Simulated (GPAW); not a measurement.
# Cost against accuracy in the optics of TiPt3

Aim: to see which settings the spectrum of TiPt3 depends on, and what each costs. The cell comes from an older database entry, whose edges can differ from later determinations, mostly by under a per cent.

Calculated with GPAW 26.7.0; DFT, revPBE, plane-wave PAW (GPAW data sets), scalar-relativistic, RPA, optical limit.

The database entry behind the starting cell is an old determination (1943), so it need not match the best structure at ambient conditions.

### 1. The structure

The structure is cubic, space group Pm-3m (No. 221). The conventional cell has a = 3.897 Å, b = 3.897 Å, c = 3.897 Å, α = 90.00°, β = 90.00°, γ = 90.00°. Pt has 8 Pt at 2.76 Å and 4 Ti at 2.76 Å nearest. Ti has 12 Pt at 2.76 Å nearest. Farther neighbours are not listed.

As a file:

```cif
data_structure
_symmetry_space_group_name_H-M 'P 1'
_symmetry_Int_Tables_number 1
_cell_length_a 3.8970
_cell_length_b 3.8970
_cell_length_c 3.8970
_cell_angle_alpha 90.000
_cell_angle_beta 90.000
_cell_angle_gamma 90.000
_cell_volume 59.18
loop_
_atom_site_label
_atom_site_type_symbol
_atom_site_fract_x
_atom_site_fract_y
_atom_site_fract_z
_atom_site_occupancy
Pt1 Pt 0.50000 0.50000 0.00000 1
Pt2 Pt 0.50000 0.00000 0.50000 1
Pt3 Pt 0.00000 0.50000 0.50000 1
Ti4 Ti 0.00000 0.00000 0.00000 1
```

### 2. Ground state

First the ground state: is it a metal or has it a gap?

This step: DFT, revPBE, plane-wave PAW (GPAW data sets), scalar-relativistic, ground state (GPAW 26.7.0).

The input, gs.py:

```python
from ase import Atoms
from ase.dft.bandgap import bandgap
from gpaw import GPAW, PW, FermiDirac

atoms = Atoms(['Pt', 'Pt', 'Pt', 'Ti'],
              cell=[[3.89700000, 0.00000000, 0.00000000],
                    [0.00000000, 3.89700000, 0.00000000],
                    [0.00000000, 0.00000000, 3.89700000]],
              scaled_positions=[[0.50000000, 0.50000000, 0.00000000],
                                [0.50000000, 0.00000000, 0.50000000],
                                [0.00000000, 0.50000000, 0.50000000],
                                [0.00000000, 0.00000000, 0.00000000]],
              pbc=[True, True, True])
atoms.calc = GPAW(mode=PW(450), xc='revPBE', kpts={'size': (6, 6, 6), 'gamma': True},
                  occupations=FermiDirac(0.05), maxiter=150, txt='gs.txt')
print('energy (eV)', atoms.get_potential_energy())
print('Fermi level (eV)', atoms.calc.get_fermi_level())
print('valence electrons', atoms.calc.get_number_of_electrons())
print('gap (eV)', bandgap(atoms.calc, output=None)[0])
print('direct gap (eV)', bandgap(atoms.calc, direct=True, output=None)[0])
atoms.calc.write('gs.gpw')
```

Command:

```sh
> OMP_NUM_THREADS=1 python gs.py
```

Numbers of over 12 decimals in the logs are rounded to 6 here.

Output:

```text
__  _  _
 | _ |_)|_||  |
 |__||  | ||/\| - 26.7.0

Versions:
  Python: 3.12.14
  ASE:    3.29.0
  Numpy:  2.5.5
  Scipy:  1.18.1
  Libxc:  7.0.0

Input parameters:
  mode=PW(ecut=450.000000),
  kpts=MonkhorstPack(size=(6, 6, 6), gamma=True),
  maxiter=150,
  occupations=Occupations(name='fermi-dirac', width=0.05, fixmagmom=False),
  xc=XC(name='revPBE')

Diagonalizing LCAO Hamiltonian
Converting LCAO to pw mode
[...]
|        ... |               |           |
|         21 |         9.028 |     2.000 |
|         22 |         9.028 |     2.000 |
[...]
|         36 |        14.668 |     0.000 |
|        ... |               |           |
|         39 |        24.656 |     0.000 |

No gap
No difference between direct/indirect transitions

--- standard output ---
energy (eV) -27.224860
Fermi level (eV) 12.676204
valence electrons 60.0
gap (eV) 0.0
direct gap (eV) 0.0
[key lines of the parts left out:]
Converged in 12 steps
Free energy:     -27.231900
dipole moment: (-25.819447, -25.819447, -25.819447)  # |e|*Ang
```

It took 20 s on 1 thread of Arm Neoverse V2, shared host; peak memory 0.17 GiB.

Read-outs, printed or worked out from the files:

```
energy       : -27.22 eV
Fermi energy : 12.68 eV
electrons    : 60
```

There are states at the Fermi level within the smearing, so the occupations stay smeared and the carriers get a Drude term.

### 3. Bands for the response

At the fixed density, many empty bands are solved on the mesh of the response, since the spectrum sums over them.

This step: DFT, revPBE, plane-wave PAW (GPAW data sets), scalar-relativistic, bands at fixed density (GPAW 26.7.0).

The input, nscf.py:

```python
from ase.dft.bandgap import bandgap
from gpaw import GPAW, FermiDirac

calc = GPAW('gs.gpw').fixed_density(kpts={'size': (8, 8, 8), 'gamma': True}, nbands=60, convergence={'bands': 54},
                                    occupations=FermiDirac(0.05), txt='nscf.txt')
print('gap (eV)', bandgap(calc, output=None)[0])
print('direct gap (eV)', bandgap(calc, direct=True, output=None)[0])
calc.write('full.gpw', mode='all')
```

Command:

```sh
> OMP_NUM_THREADS=1 python nscf.py
```

Output:

```text
Diagonalizing LCAO Hamiltonian
Converting LCAO to pw mode
convergence criteria:
- Maximum integral of absolute [eigenst]ate change: 4e-08 eV^2 / valence electron
maximum number of iterations: 150

SCF iterations
|iter     |      energy | eigst |  dens |
|iter:   1||             | +2.31 |       |
|iter:   2||             | +1.05 |       |
|iter:   3||             | -0.63 |       |
[...]
|iter:   9||             | -6.07 |       |
|iter:  10||             | -7.00 |       |
|iter:  11||             | -7.71c|       |
SCF steps: 11
  __  _  _
 | _ |_)|_||  |
 |__||  | ||/\| - 26.7.0

Versions:
  Python: 3.12.14
  ASE:    3.29.0
  Numpy:  2.5.5
  Scipy:  1.18.1
  Libxc:  7.0.0

Input parameters:
  mode=PW(ecut=450.000000),
  convergence={'bands': 54},
  gpts=array([20, 20, 20]),
  kpts=MonkhorstPack(size=(8, 8, 8), gamma=True),
  maxiter=150,
  nbands=60,
  occupations=Occupations(name='fermi-dirac', width=0.05, fixmagmom=False),
  parallel={},
  xc=XC(name='revPBE')

--- standard output ---
gap (eV) 0.0
direct gap (eV) 0.0
```

It took 40 s on 1 thread; peak memory 0.21 GiB.

### 4. Dielectric function, RPA

Local fields let the induced charge screen the field inside the cell, which as a rule lowers ε, most along directions where the density is uneven.

This step: DFT, revPBE, plane-wave PAW (GPAW data sets), scalar-relativistic, RPA, optical limit (GPAW 26.7.0).

The input, df.py:

```python
from gpaw.response.df import DielectricFunction

df = DielectricFunction('full.gpw', frequencies={'type': 'nonlinear', 'domega0': 0.03, 'omega2': 8},
                        ecut=30,
                        eta=0.1,
                        nbands=54,
                        rate=0.03,
                        txt='df.txt')
for direction in ['x']:
    df.get_dielectric_function(xc='RPA', direction=direction, filename=f'df_{direction}.csv')
```

Command:

```sh
> OMP_NUM_THREADS=1 python df.py
```

Output:

```text
Using integrator: PointIntegrator
NonLinearFrequencyDescriptor(from 0.000 to 84.484 eV, 525 points)
Nonperiodic BCs:  [False False False]
Using integrator: PointIntegrator
NonLinearFrequencyDescriptor(from 0.000 to 84.484 eV, 525 points)
Nonperiodic BCs:  [False False False]
Using integrator: PointIntegrator

Calculating chi0 body with:
    Ground state adapter containing:
    Number of spins: 1
    Number of kpoints: 512
    Number of irreducible kpoints: 35
    Number of completely occupied states: 25
    Number of partially occupied states: 33

[...]
Integral kind: spectral function wings

Calculating drude chi0 with:
    Number of frequency points:525
    Plasma frequency decay rate: 0.03 eV

    Ground state adapter containing:
    Number of spins: 1
    Number of kpoints: 512
    Number of irreducible kpoints: 35
    Number of completely occupied states: 25
    Number of partially occupied states: 33

Symmetries of q_c:
    Direct symmetries (Uq -> q): 48
    Indirect symmetries (TUq -> q): 0
In total 48 allowed symmetries.

35 groups of equivalent kpoints. 93.1640625% reduction.

Integral kind: intraband
Plasma frequency:
[[3.31-0.j 0.  +0.j 0.  +0.j]
 [0.  +0.j 3.31-0.j 0.  +0.j]
 [0.  +0.j 0.  +0.j 3.31-0.j]]
```

Elapsed: 11 s, on 1 thread; peak memory 0.27 GiB.

The Im ε, E ∥ x has structure finer than the step of the table below, so its rows give means over 0.5 eV, whole bins alone (the curve runs from 0.305 to 15.0 eV). Peaks (eV: height): 0.78: 33.0, 1.88: 40.3, 2.39: 39.2.

Sum at mesh points, not converged in k. Im ε, E ∥ x against photon energy; means over each step:

```tsv
photon energy (eV)	Im ε, E ∥ x
1.0	27.9
1.5	29.2
2.0	34.6
2.5	36.5
3.0	25.7
3.5	17.1
4.0	10.9
4.5	8.19
5.0	6.39
5.5	5.77
6.0	4.76
6.5	4.63
7.0	4.30
7.5	4.50
8.0	3.86
8.5	3.60
9.0	3.67
9.5	3.46
10.0	2.59
10.5	2.55
11.0	2.09
11.5	1.68
12.0	1.87
12.5	1.97
13.0	1.63
13.5	1.76
14.0	1.40
14.5	1.51
```

### 5. Fewer bands

Against step 4, at the same geometry, the band count changes.

How many empty bands does the window need?

df.py: that of step 4 with these lines changed.

```diff
@@ -5,3 +5,3 @@
                         eta=0.1,
-                        nbands=54,
+                        nbands=38,
                         rate=0.03,
```

Command:

```sh
> OMP_NUM_THREADS=1 python df.py
```

Output:

```text
Using integrator: PointIntegrator
NonLinearFrequencyDescriptor(from 0.000 to 69.002 eV, 504 points)
Nonperiodic BCs:  [False False False]
Using integrator: PointIntegrator
NonLinearFrequencyDescriptor(from 0.000 to 69.002 eV, 504 points)
Nonperiodic BCs:  [False False False]
Using integrator: PointIntegrator

Calculating chi0 body with:
    Ground state adapter containing:
    Number of spins: 1
    Number of kpoints: 512
    Number of irreducible kpoints: 35
    Number of completely occupied states: 25
    Number of partially occupied states: 33

[...]
Integral kind: spectral function wings

Calculating drude chi0 with:
    Number of frequency points:504
    Plasma frequency decay rate: 0.03 eV

    Ground state adapter containing:
    Number of spins: 1
    Number of kpoints: 512
    Number of irreducible kpoints: 35
    Number of completely occupied states: 25
    Number of partially occupied states: 33

Symmetries of q_c:
    Direct symmetries (Uq -> q): 48
    Indirect symmetries (TUq -> q): 0
In total 48 allowed symmetries.

35 groups of equivalent kpoints. 93.1640625% reduction.

Integral kind: intraband
Plasma frequency:
[[3.31-0.j 0.  +0.j 0.  +0.j]
 [0.  +0.j 3.31-0.j 0.  +0.j]
 [0.  +0.j 0.  +0.j 3.31-0.j]]
```

Wall time 7.3 s (1 thread); peak memory 0.26 GiB.

The runs together. Im ε against photon energy; read off at these points:

```tsv
photon energy (eV)	base run	fewer bands
0.50	20.3	20.3
0.78	33.0	33.0
1.00	28.5	28.5
1.50	30.2	30.2
1.88	40.1	40.1
2.00	33.7	33.6
2.39	39.1	39.0
2.50	35.0	34.9
3.00	23.8	23.8
3.50	17.5	17.5
4.00	12.0	12.0
4.50	7.98	8.11
5.00	5.87	6.00
5.50	5.76	5.84
6.00	4.44	4.49
6.50	4.65	4.50
7.00	4.10	4.03
7.50	4.54	4.27
8.00	3.81	3.54
8.50	3.72	3.14
9.00	3.65	2.91
9.50	3.41	2.68
10.00	2.60	-
10.50	2.80	-
11.00	2.02	-
11.50	1.57	-
12.00	1.84	-
12.50	1.89	-
13.00	1.60	-
13.50	1.88	-
14.00	1.34	-
14.50	1.51	-
```

The most distinct maxima of the Im ε (base run) lie at 0.78, 1.88 and 2.39 eV, the highest at 1.88 eV. 

### 6. Tetrahedron sum

Tetrahedron integration interpolates energies linearly between mesh points.

df.py: that of step 5 with these lines changed.

```diff
@@ -5,3 +5,4 @@
                         eta=0.1,
-                        nbands=38,
+                        nbands=54,
+                        integrationmode='tetrahedron integration',
                         rate=0.03,
```

Command:

```sh
> OMP_NUM_THREADS=1 python df.py
```

Output:

```text
Using integrator: TetrahedronIntegrator
NonLinearFrequencyDescriptor(from 0.000 to 84.484 eV, 525 points)
Nonperiodic BCs:  [False False False]
Using integrator: TetrahedronIntegrator
NonLinearFrequencyDescriptor(from 0.000 to 84.484 eV, 525 points)
Nonperiodic BCs:  [False False False]
Using integrator: TetrahedronIntegrator

Calculating chi0 body with:
    Ground state adapter containing:
    Number of spins: 1
    Number of kpoints: 512
    Number of irreducible kpoints: 35
    Number of completely occupied states: 25
    Number of partially occupied states: 33

[...]
In total 48 allowed symmetries.

35 groups of equivalent kpoints. 93.1640625% reduction.

Calculating drude chi0 with:
    Number of frequency points:525
    Plasma frequency decay rate: 0.03 eV

    Ground state adapter containing:
    Number of spins: 1
    Number of kpoints: 512
    Number of irreducible kpoints: 35
    Number of completely occupied states: 25
    Number of partially occupied states: 33

Symmetries of q_c:
    Direct symmetries (Uq -> q): 48
    Indirect symmetries (TUq -> q): 0
In total 48 allowed symmetries.

35 groups of equivalent kpoints. 93.1640625% reduction.

Plasma frequency:
[[2.24+0.j 0.  -0.j 0.  +0.j]
 [0.  +0.j 2.24+0.j 0.  +0.j]
 [0.  +0.j 0.  +0.j 2.24+0.j]]
```

Elapsed: 15 s, on 1 thread; peak memory 0.28 GiB.

The tetrahedron sum gives smoother curves; where it departs from the point sum, at least one of the two isn't converged on this mesh.

The Im ε has structure finer than the step of the table below, so its rows give means over 0.5 eV, whole bins alone (the curve runs from 0.305 to 15.0 eV). Peaks (eV: height): base run 0.78: 33.0, 1.88: 40.3, 2.39: 39.2; tetrahedron sum 0.49: 175.

The runs together. The Im ε by photon energy; means over each step:

```tsv
photon energy (eV)	base run	tetrahedron sum
1.0	27.9	58.8
1.5	29.2	33.1
2.0	34.6	39.3
2.5	36.5	36.7
3.0	25.7	25.6
3.5	17.1	18.2
4.0	10.9	11.0
4.5	8.19	8.76
5.0	6.39	6.84
5.5	5.77	5.70
6.0	4.76	4.83
6.5	4.63	4.36
7.0	4.30	4.38
7.5	4.50	4.27
8.0	3.86	4.10
8.5	3.60	3.77
9.0	3.67	3.39
9.5	3.46	3.52
10.0	2.59	3.06
10.5	2.55	2.40
11.0	2.09	2.13
11.5	1.68	1.93
12.0	1.87	1.86
12.5	1.97	1.85
13.0	1.63	1.78
13.5	1.76	1.62
14.0	1.40	1.59
14.5	1.51	1.50
```

### 7. Outcome

The carriers' damping of 0.03 eV is typed, not computed; it shapes the response at the lowest energies. Spin-orbit coupling is left out although heavy atoms are present. In this version of GPAW the matrix elements of the optical limit are incomplete, which can lower ε − 1 by up to a tenth where first-row anions or d states rule, and shift it by more in d metals. GPAW's carrier term has the form −ωp²/(ω + i·rate)², which damps like twice the rate and fails at low energy, so the curves leave the lowest energies out. In the base run the sum runs over mesh points 0.20 Å⁻¹ apart with no interpolation, so peaks are partly noise of the mesh, and the Drude plasma energy, a sum over the Fermi surface, isn't converged.

[Machine, clock and banner lines and Python warnings are left out of the logs.]

[Logs are printed without paths, hosts, clocks, repeated set-up lines and the standing remarks that a program may print on its own settings, such as how far it seeks lower states.]

[Hosts, paths, dates, database ids (printed as entryN), source tags and the programs' standing remarks are cut or masked in the printed files.]
